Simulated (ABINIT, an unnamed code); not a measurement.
# A GW chain in ABINIT: K2LiGaF6 (Fm-3m), part 2 of 3

Aim: the G0W0 gap of K2LiGaF6 (Fm-3m) on PBEsol, step by step.

ABINIT 10.8.3; PBEsol and many-body steps on it, plane waves. Known limits of the many-body steps: not at the basis limit; no spin-orbit coupling; coarse k mesh.

So far. Step 2 (Ground state): The gap is direct, at Γ.

## (3) Bands along the symmetry lines

Level of this step: DFT, PBEsol, plane waves, norm-conserving pseudopotentials (ABINIT).

The cheap functional maps the bands first; the places of the edges decide which points the dearer methods must see.

Contents of run.abi:

```
acell 3*1.0 Angstrom
rprim 
  -0.000000000000 4.054210000000 4.054210000000
  4.054210000000 -0.000000000000 4.054210000000
  4.054210000000 4.054210000000 -0.000000000000
ntypat 4
znucl 19 3 31 9
natom 10
typat 1 1 2 3 4 4 4 4 4 4
xred 
  0.750000000000 0.750000000000 0.750000000000
  0.250000000000 0.250000000000 0.250000000000
  0.500000000000 0.500000000000 0.500000000000
  0.000000000000 0.000000000000 0.000000000000
  0.761506000000 0.238494000000 0.238494000000
  0.238494000000 0.238494000000 0.761506000000
  0.238494000000 0.761506000000 0.761506000000
  0.238494000000 0.761506000000 0.238494000000
  0.761506000000 0.238494000000 0.761506000000
  0.761506000000 0.761506000000 0.238494000000
pp_dirpath "pseudos"
pseudos "K.upf, Li.upf, Ga.upf, F.upf"
ecut 45
iscf -2
irdden 1
kptopt 0
nkpt 26
kpt 
  0.00000000 0.00000000 0.00000000
  0.12500000 0.00000000 0.12500000
  0.25000000 0.00000000 0.25000000
  0.37500000 0.00000000 0.37500000
  0.50000000 0.00000000 0.50000000
  0.53125000 0.06250000 0.53125000
  0.56250000 0.12500000 0.56250000
  0.59375000 0.18750000 0.59375000
  0.62500000 0.25000000 0.62500000
  0.37500000 0.37500000 0.75000000
  0.28125000 0.28125000 0.56250000
  0.18750000 0.18750000 0.37500000
  0.09375000 0.09375000 0.18750000
  0.00000000 0.00000000 0.00000000
  0.12500000 0.12500000 0.12500000
  0.25000000 0.25000000 0.25000000
  0.37500000 0.37500000 0.37500000
  0.50000000 0.50000000 0.50000000
  0.50000000 0.43750000 0.56250000
  0.50000000 0.37500000 0.62500000
  0.50000000 0.31250000 0.68750000
  0.50000000 0.25000000 0.75000000
  0.50000000 0.18750000 0.68750000
  0.50000000 0.12500000 0.62500000
  0.50000000 0.06250000 0.56250000
  0.50000000 0.00000000 0.50000000
istwfk *1
nband 49
nbdbuf 2
tolwfr 1e-08
nstep 40
prtwf 0
prtvol 0
indata_prefix "in"
outdata_prefix "out"
tmpdata_prefix "tmp"
```

Launch:

```
$ OMP_NUM_THREADS=1 mpirun -n 4 abinit run.abi > log
```

Numbers of over 12 decimals in the logs are rounded to 6 here.

The program printed:

```text
.Version 10.8.3 of ABINIT. v10.8.2 released Aug 2026.

 Symmetries : space group Fm -3 m (#225); Bravais cF (face-center cubic)
[... echo of the input left out ...]
== DATASET  1 ==================================================================
-   mpi_nproc: 4, omp_nthreads: 1 (-1 if OMP is not activated)

--- !DatasetInfo
iteration_state: {dtset: 1, }
dimensions: {natom: 10, nkpt: 26, mband: 49, nsppol: 1, nspinor: 1, nspden: 1, mpw: 13002, }
cutoff_energies: {ecut:  45.0, pawecutdg:  -1.0, }
electrons: {nelect:   8.40000000E+01, charge:   0.00000000E+00, occopt:   1.00000000E+00, tsmear:   1.00000000E-02, }

 Real(R)+Recip(G) space primitive vectors, cartesian coordinates (Bohr,Bohr^-1):
 R(1)=  0.0000000  7.6613466  7.6613466  G(1)= -0.0652627  0.0652627  0.0652627
 R(2)=  7.6613466  0.0000000  7.6613466  G(2)=  0.0652627 -0.0652627  0.0652627
 R(3)=  7.6613466  7.6613466  0.0000000  G(3)=  0.0652627  0.0652627 -0.0652627
 Unit cell volume ucvol=  8.9938434E+02 bohr^3
 Angles (23,13,12)=  6.00000000E+01  6.00000000E+01  6.00000000E+01 degrees

 getcut: wavevector=  0.0000  0.0000  0.0000  ngfft=  72  72  72
         ecut(hartree)=     45.000   => boxcut(ratio)=   2.20060

 getcut : COMMENT -
  Note that boxcut > 2.2 ; recall that boxcut=Gcut(box)/Gcut(sphere) = 2
  is sufficient for exact treatment of convolution.
  Such a large boxcut is a waste : you could raise ecut
  e.g. ecut=   54.479679 Hartrees makes boxcut=2

--- Pseudopotential description ------------------------------------------------
- K Generated using ONCVPSP code by D. R. Hamann
- 19.00000   9.00000  180301                  znucl, zion, pspdat
12 -116133 2 -1 2250                          pspcod,pspxc,lmax,lloc,mmax
     nproj     2     2     2
  pspatm : epsatm=    8.32504554
         --- l  ekb(1:nproj) -->
             0   10.921326    0.816676
             1    4.431000    0.560368
             2   -3.384038   -1.043186
 pspatm: atomic psp has been read  and splines computed

- Li Generated using ONCVPSP code by D. R. Hamann
-  3.00000   3.00000  180301                  znucl, zion, pspdat
12 -116133 1 -1 1944                          pspcod,pspxc,lmax,lloc,mmax
     nproj     2     2     0
  pspatm : epsatm=    1.78353975
         --- l  ekb(1:nproj) -->
[...]
pspatm: atomic psp has been read  and splines computed

- Ga Generated using ONCVPSP code by D. R. Hamann
- 31.00000  21.00000  180301                  znucl, zion, pspdat
12 -116133 2 -1 1902                          pspcod,pspxc,lmax,lloc,mmax
     nproj     2     2     2
  pspatm : epsatm=   21.80669258
         --- l  ekb(1:nproj) -->
[...]
pspatm: atomic psp has been read  and splines computed

- F Generated using ONCVPSP code by D. R. Hamann
-  9.00000   7.00000  180301                  znucl, zion, pspdat
12 -116133 2 -1 832                           pspcod,pspxc,lmax,lloc,mmax
[...]
2.8497E-01  3.5972E-01  4.0623E-01  4.0966E-01  4.2381E-01  4.2381E-01
[...]
--- !ResultsGS
iteration_state: {dtset: 1, }
comment   : Summary of ground state results
lattice_vectors:
- [ -0.0000000,   7.6613466,   7.6613466, ]
- [  7.6613466,  -0.0000000,   7.6613466, ]
- [  7.6613466,   7.6613466,  -0.0000000, ]
lattice_lengths: [  10.83478,   10.83478,   10.83478, ]
lattice_angles: [ 60.000,  60.000,  60.000, ] # degrees, (23, 13, 12)
lattice_volume:   8.9938434E+02
convergence: {deltae:  0.000E+00, res2:  0.000E+00, residm:  9.984E-09, diffor:  0.000E+00, }
etotal    :  -4.63090615E+02
entropy   :   0.00000000E+00
fermie    :   2.82227159E-03
cartesian_stress_tensor: null
pressure_GPa: null
xred      :
- [  7.5000E-01,   7.5000E-01,   7.5000E-01,  K]
- [  2.5000E-01,   2.5000E-01,   2.5000E-01,  K]
- [  5.0000E-01,   5.0000E-01,   5.0000E-01, Li]
- [  0.0000E+00,   0.0000E+00,   0.0000E+00, Ga]
- [  7.6151E-01,   2.3849E-01,   2.3849E-01,  F]
- [  2.3849E-01,   2.3849E-01,   7.6151E-01,  F]
- [  2.3849E-01,   7.6151E-01,   7.6151E-01,  F]
- [  2.3849E-01,   7.6151E-01,   2.3849E-01,  F]
- [  7.6151E-01,   2.3849E-01,   7.6151E-01,  F]
- [  7.6151E-01,   7.6151E-01,   2.3849E-01,  F]
cartesian_forces: null
force_length_stats: {min: null, max: null, mean: null, }

 Integrated electronic density in atomic spheres:
 ------------------------------------------------
 Atom  Sphere_radius  Integrated_density
[...]
================================================================================

 ----iterations are completed or convergence reached----

 Mean square residual over all n,k,spin=   56.307E-10; max=  99.842E-10
 reduced coordinates (array xred) for   10 atoms
[...]
0.761506000000      0.238494000000      0.761506000000
       0.761506000000      0.761506000000      0.238494000000

 cartesian coordinates (angstrom) at end:
    1      6.081315     6.081315     6.081315
    2      2.027105     2.027105     2.027105
    3      4.054210     4.054210     4.054210
[...]
9      4.054210     6.174610     4.054210
   10      4.054210     4.054210     6.174610
 length scales=  1.889726125908  1.889726125908  1.889726125908 bohr
              =  1.000000000000  1.000000000000  1.000000000000 angstroms
 prteigrs : about to open file out_EIG
 Eigenvalues (hartree) for nkpt=  26  k points:
 kpt#   1, nband= 49, wtk=  1.00000, kpt=  0.0000  0.0000  0.0000 (reduced coord)
[...]
kpt#   2, nband= 49, wtk=  1.00000, kpt=  0.1250  0.0000  0.1250 (reduced coord)
[...]
kpt#   3, nband= 49, wtk=  1.00000, kpt=  0.2500  0.0000  0.2500 (reduced coord)
[...]
kpt#  25, nband= 49, wtk=  1.00000, kpt=  0.5000  0.0625  0.5625 (reduced coord)
[...]
0.43221
 kpt#  26, nband= 49, wtk=  1.00000, kpt=  0.5000  0.0000  0.5000 (reduced coord)
[...]
-0.03678   -0.02857   -0.02857   -0.02696   -0.01862   -0.01808   -0.01808   -0.01798
  -0.01798    0.00218    0.28497    0.35972    0.40623    0.40966    0.42381    0.42381
   0.42509

== END DATASET(S) ==============================================================
================================================================================

 -outvars: echo values of variables after computation  --------
            nband          49
             nkpt          26
          spgroup         225
 [... the other variables as echoed above ...]

 Calculation completed.
```

Numbers from this step:

* gap: 6.016 eV
* k of the valence top: 0, 0, 0
* k of the conduction bottom: 0, 0, 0
* least direct gap: 6.016 eV

The gap is 6.016 eV, as in the run before at this level.

Electronic bands along the path, in eV, zero at the top of the highest filled band:

```
    point  band 39  band 40  band 41  band 42  band 43  band 44  band 45  band 46
        Γ    -0.40     0.00     0.00     0.00     6.02     9.87     9.87     9.87
  halfway    -0.49    -0.25    -0.25    -0.01     6.75     9.79    10.48    10.48
        X    -0.57    -0.57    -0.57    -0.02     7.68     9.71    10.98    11.07
  halfway    -0.55    -0.54    -0.51    -0.04     7.67     9.79    10.83    11.14
        U    -0.50    -0.49    -0.40    -0.11     7.61    10.00    10.41    11.19
jump to K    -0.50    -0.49    -0.40    -0.11     7.61    10.00    10.41    11.19
  halfway    -0.40    -0.20    -0.17    -0.10     6.78     9.73    10.37    10.63
        Γ    -0.40     0.00     0.00     0.00     6.02     9.87     9.87     9.87
  halfway    -0.41    -0.12    -0.12    -0.08     6.56     9.64    10.41    10.41
        L    -0.41    -0.20    -0.20    -0.20     7.18     9.44    11.14    11.14
  halfway    -0.47    -0.38    -0.21    -0.21     7.40     9.78    10.60    11.08
        W    -0.58    -0.52    -0.23    -0.23     7.65    10.30    10.30    10.79
  halfway    -0.57    -0.54    -0.44    -0.07     7.67     9.87    10.86    10.89
        X    -0.57    -0.57    -0.57    -0.02     7.68     9.71    10.98    11.07
```

## (4) Empty states on the mesh, 2×2×2 mesh, 117 bands

The sums over transitions need many empty states on a uniform mesh; this step solves for them.

Contents of run.abi:

```
acell 3*1.0 Angstrom
rprim 
  -0.000000000000 4.054210000000 4.054210000000
  4.054210000000 -0.000000000000 4.054210000000
  4.054210000000 4.054210000000 -0.000000000000
ntypat 4
znucl 19 3 31 9
natom 10
typat 1 1 2 3 4 4 4 4 4 4
xred 
  0.750000000000 0.750000000000 0.750000000000
  0.250000000000 0.250000000000 0.250000000000
  0.500000000000 0.500000000000 0.500000000000
  0.000000000000 0.000000000000 0.000000000000
  0.761506000000 0.238494000000 0.238494000000
  0.238494000000 0.238494000000 0.761506000000
  0.238494000000 0.761506000000 0.761506000000
  0.238494000000 0.761506000000 0.238494000000
  0.761506000000 0.238494000000 0.761506000000
  0.761506000000 0.761506000000 0.238494000000
pp_dirpath "pseudos"
pseudos "K.upf, Li.upf, Ga.upf, F.upf"
ecut 45
ngkpt 2 2 2
nshiftk 1
shiftk 0 0 0
kptopt 1
chksymbreak 0
iscf -2
irdden 1
istwfk *1
nband 117
nbdbuf 10
tolwfr 1e-09
nstep 60
prtvol 0
indata_prefix "in"
outdata_prefix "out"
tmpdata_prefix "tmp"
```

The program printed:

```text
.Version 10.8.3 of ABINIT. v10.8.2 released Aug 2026.

 Symmetries : space group Fm -3 m (#225); Bravais cF (face-center cubic)
[... echo of the input left out ...]
== DATASET  1 ==================================================================
-   mpi_nproc: 4, omp_nthreads: 1 (-1 if OMP is not activated)
-    --> not optimal distribution: autoparal keyword recommended in input file <--

--- !DatasetInfo
iteration_state: {dtset: 1, }
dimensions: {natom: 10, nkpt: 3, mband: 117, nsppol: 1, nspinor: 1, nspden: 1, mpw: 12986, }
cutoff_energies: {ecut:  45.0, pawecutdg:  -1.0, }
electrons: {nelect:   8.40000000E+01, charge:   0.00000000E+00, occopt:   1.00000000E+00, tsmear:   1.00000000E-02, }

 Real(R)+Recip(G) space primitive vectors, cartesian coordinates (Bohr,Bohr^-1):
 R(1)=  0.0000000  7.6613466  7.6613466  G(1)= -0.0652627  0.0652627  0.0652627
 R(2)=  7.6613466  0.0000000  7.6613466  G(2)=  0.0652627 -0.0652627  0.0652627
 R(3)=  7.6613466  7.6613466  0.0000000  G(3)=  0.0652627  0.0652627 -0.0652627
 Unit cell volume ucvol=  8.9938434E+02 bohr^3
 Angles (23,13,12)=  6.00000000E+01  6.00000000E+01  6.00000000E+01 degrees

 getcut: wavevector=  0.0000  0.0000  0.0000  ngfft=  72  72  72
         ecut(hartree)=     45.000   => boxcut(ratio)=   2.20060

 getcut : COMMENT -
  Note that boxcut > 2.2 ; recall that boxcut=Gcut(box)/Gcut(sphere) = 2
  is sufficient for exact treatment of convolution.
  Such a large boxcut is a waste : you could raise ecut
  e.g. ecut=   54.479679 Hartrees makes boxcut=2

--- Pseudopotential description ------------------------------------------------
- K Generated using ONCVPSP code by D. R. Hamann
- 19.00000   9.00000  180301                  znucl, zion, pspdat
12 -116133 2 -1 2250                          pspcod,pspxc,lmax,lloc,mmax
     nproj     2     2     2
  pspatm : epsatm=    8.32504554
         --- l  ekb(1:nproj) -->
             0   10.921326    0.816676
             1    4.431000    0.560368
             2   -3.384038   -1.043186
 pspatm: atomic psp has been read  and splines computed

- Li Generated using ONCVPSP code by D. R. Hamann
-  3.00000   3.00000  180301                  znucl, zion, pspdat
12 -116133 1 -1 1944                          pspcod,pspxc,lmax,lloc,mmax
     nproj     2     2     0
  pspatm : epsatm=    1.78353975
         --- l  ekb(1:nproj) -->
[...]
pspatm: atomic psp has been read  and splines computed

- Ga Generated using ONCVPSP code by D. R. Hamann
- 31.00000  21.00000  180301                  znucl, zion, pspdat
12 -116133 2 -1 1902                          pspcod,pspxc,lmax,lloc,mmax
     nproj     2     2     2
  pspatm : epsatm=   21.80669258
         --- l  ekb(1:nproj) -->
[...]
pspatm: atomic psp has been read  and splines computed

- F Generated using ONCVPSP code by D. R. Hamann
-  9.00000   7.00000  180301                  znucl, zion, pspdat
[...]
-9.2890E-01 -7.3629E-01 -7.1577E-01 -7.1577E-01 -7.1577E-01 -7.1119E-01
 -7.1119E-01 -4.1090E-01 -4.1090E-01 -4.1090E-01 -4.0734E-01 -4.0734E-01
[...]
1.1823E+00  1.1823E+00  1.1823E+00  1.2566E+00  1.2566E+00  1.2608E+00
  1.2608E+00  1.2608E+00  1.2835E+00  1.3126E+00  1.3520E+00  1.3960E+00
[...]
prteigrs : prtvol=0 or 1, do not print more k-points.

--- !ResultsGS
iteration_state: {dtset: 1, }
comment   : Summary of ground state results
lattice_vectors:
- [ -0.0000000,   7.6613466,   7.6613466, ]
- [  7.6613466,  -0.0000000,   7.6613466, ]
- [  7.6613466,   7.6613466,  -0.0000000, ]
lattice_lengths: [  10.83478,   10.83478,   10.83478, ]
lattice_angles: [ 60.000,  60.000,  60.000, ] # degrees, (23, 13, 12)
lattice_volume:   8.9938434E+02
convergence: {deltae:  0.000E+00, res2:  0.000E+00, residm:  9.946E-10, diffor:  0.000E+00, }
etotal    :  -4.63090615E+02
entropy   :   0.00000000E+00
fermie    :   2.82227159E-03
cartesian_stress_tensor: null
pressure_GPa: null
xred      :
- [  7.5000E-01,   7.5000E-01,   7.5000E-01,  K]
- [  2.5000E-01,   2.5000E-01,   2.5000E-01,  K]
- [  5.0000E-01,   5.0000E-01,   5.0000E-01, Li]
- [  0.0000E+00,   0.0000E+00,   0.0000E+00, Ga]
- [  7.6151E-01,   2.3849E-01,   2.3849E-01,  F]
- [  2.3849E-01,   2.3849E-01,   7.6151E-01,  F]
- [  2.3849E-01,   7.6151E-01,   7.6151E-01,  F]
- [  2.3849E-01,   7.6151E-01,   2.3849E-01,  F]
- [  7.6151E-01,   2.3849E-01,   7.6151E-01,  F]
- [  7.6151E-01,   7.6151E-01,   2.3849E-01,  F]
cartesian_forces: null
force_length_stats: {min: null, max: null, mean: null, }

 Integrated electronic density in atomic spheres:
 ------------------------------------------------
 Atom  Sphere_radius  Integrated_density
[...]
================================================================================

 ----iterations are completed or convergence reached----

 Mean square residual over all n,k,spin=   45.231E-11; max=  99.463E-11
 reduced coordinates (array xred) for   10 atoms
[...]
0.761506000000      0.238494000000      0.761506000000
       0.761506000000      0.761506000000      0.238494000000

 cartesian coordinates (angstrom) at end:
    1      6.081315     6.081315     6.081315
    2      2.027105     2.027105     2.027105
    3      4.054210     4.054210     4.054210
[...]
9      4.054210     6.174610     4.054210
   10      4.054210     4.054210     6.174610
 length scales=  1.889726125908  1.889726125908  1.889726125908 bohr
              =  1.000000000000  1.000000000000  1.000000000000 angstroms
 prteigrs : about to open file out_EIG
 Eigenvalues (hartree) for nkpt=   3  k points:
 kpt#   1, nband=117, wtk=  0.12500, kpt=  0.0000  0.0000  0.0000 (reduced coord)
[...]
1.13550    1.13550    1.17210    1.17210    1.17776    1.17776    1.18229    1.18229
   1.18229    1.25663    1.25663    1.26076    1.26076    1.26076    1.28351    1.31257
   1.35202    1.39604    1.39604    1.39604    1.51927
 prteigrs : prtvol=0 or 1, do not print more k-points.

== END DATASET(S) ==============================================================
================================================================================

 -outvars: echo values of variables after computation  --------
            nband         117
             nkpt           3
          spgroup         225
 [... the other variables as echoed above ...]

 Calculation completed.
```

This step gave:

```
gap                                                           : 6.016 eV
k of the valence top                                          : 0, 0, 0
k of the conduction bottom                                    : 0, 0, 0
least direct gap                                              : 6.016 eV
k points computed                                             : 3
lowest point of the top converged band, above the valence top : 34.12 eV
```

On this mesh the gap is 6.016 eV.

## (5) Screening, 2×2×2 mesh, 107 bands, screening to 98 eV

The RPA dielectric matrix is built and inverted for each q.

This step: RPA screening on PBEsol, plane waves, norm-conserving pseudopotentials.

run.abi: that of step 4 with these lines changed.

```diff
@@ -28,10 +28,11 @@
 chksymbreak 0
-iscf -2
-irdden 1
 istwfk *1
-nband 117
-nbdbuf 10
-tolwfr 1e-09
-nstep 60
-prtvol 0
+occopt 1
+irdwfk 1
+optdriver 3
+nband 107
+ecuteps 3.6
+inclvkb 2
+awtr 1
+symchi 1
 indata_prefix "in"
```

The program printed:

```text
.Version 10.8.3 of ABINIT. v10.8.2 released Aug 2026.

 Symmetries : space group Fm -3 m (#225); Bravais cF (face-center cubic)
[... echo of the input left out ...]
== DATASET  1 ==================================================================
-   mpi_nproc: 4, omp_nthreads: 1 (-1 if OMP is not activated)

--- !DatasetInfo
iteration_state: {dtset: 1, }
dimensions: {natom: 10, nkpt: 3, mband: 107, nsppol: 1, nspinor: 1, nspden: 1, mpw: 12986, }
cutoff_energies: {ecut:  45.0, pawecutdg:  -1.0, }
electrons: {nelect:   8.40000000E+01, charge:   0.00000000E+00, occopt:   1.00000000E+00, tsmear:   1.00000000E-02, }

 SCREENING: Calculation of the susceptibility and dielectric matrices

 Based on a program developped by R.W. Godby, V. Olevano, G. Onida, and L. Reining.
 Incorporated in ABINIT by V. Olevano, G.-M. Rignanese, and M. Torrent.
.Using double precision arithmetic ; gwpc =  8

[... cell and pseudopotentials left out ...]
--------------------------------------------------------------------------------

 ==== K-mesh for the wavefunctions ====
 Number of points in the irreducible wedge :     3
[... list of points left out ...]
 Together with 48 symmetry operations and time-reversal symmetry
 yields     8 points in the full Brillouin Zone.

 ==== Q-mesh for the screening function ====
 Number of points in the irreducible wedge :     3
[... list of points left out ...]
 Together with 48 symmetry operations and time-reversal symmetry
 yields     8 points in the full Brillouin Zone.

 setmesh: FFT mesh size selected  =    45x   45x   45
          total number of points  =        91125

 vcoul_init : cutoff-mode = AUXILIARY_FUNCTION
 q-points for optical limit:   1
     1)      0.000010    0.000020    0.000030

- screening: taking advantage of time-reversal symmetry
- Maximum band index for partially occupied states nbvw = 42
- Remaining bands to be divided among processors   nbcw = 65
- Number of bands treated by each node ~16

 Number of electrons calculated from density =   84.0000; Expected =   84.0000
 average of density, n =  0.093397
 r_s =    1.3673
 omega_plasma =   29.4797 [eV]

 calculating chi0 at frequencies [eV] :
  1    0.000000E+00    0.000000E+00
  2    0.000000E+00    2.947967E+01

--------------------------------------------------------------------------------
  q-point number  1        q = ( 0.000000, 0.000000, 0.000000) [r.l.u.]
--------------------------------------------------------------------------------
[... chi0 elements left out ...]
 For q-point:  0.000010 0.000020 0.000030
  dielectric constant =   2.0716
  dielectric constant without local fields =   2.2301

  Average fulfillment of the sum rule on Im[epsilon] for q-point    1 :     26.21  [%]
[... wings left out ...]
  q-point number  2        q = ( 0.500000, 0.000000, 0.000000) [r.l.u.]
--------------------------------------------------------------------------------
[... chi0 elements left out ...]
  Average fulfillment of the sum rule on Im[epsilon] for q-point    2 :     30.89  [%]

 [... 1 further q-points ...]
```

This step gave:

```
ε∞ with local fields, on this mesh, along the program's q direction : 2.072
the same without local fields                                       : 2.230
plasma frequency                                                    : 29.48 eV
plane waves in the screening matrix                                 : 283
```

Local fields lower ε∞ by 7 %. On a Γ-centred mesh this coarse the value itself is usually too large, while a short band sum pulls it down.

(Part 2 of 3 ends here.)

[Paths, hosts, dates, memory and timing lines, banners, echoed tables and standing remarks are left out of the program output.]

[Logs are printed without paths, hosts, clocks, repeated set-up lines and the standing remarks that a program may print on its own settings, such as how far it seeks lower states.]

[Runs of the session that timed out or met a known fault of the program may be left out.]

[Hosts, paths, dates, database ids (printed as entryN), source tags and the programs' standing remarks are cut or masked in the printed files.]

[G0W0 gaps are taken among the corrected bands and points alone; a level outside them can change the order at an edge.]

[Where the unnamed code stands beside ABINIT at settings called matched, ABINIT's density can come from a denser mesh and the files from another edition; pairs whose starting gaps differed by over 0.03 eV were left out, so agreement reads better than it is.]
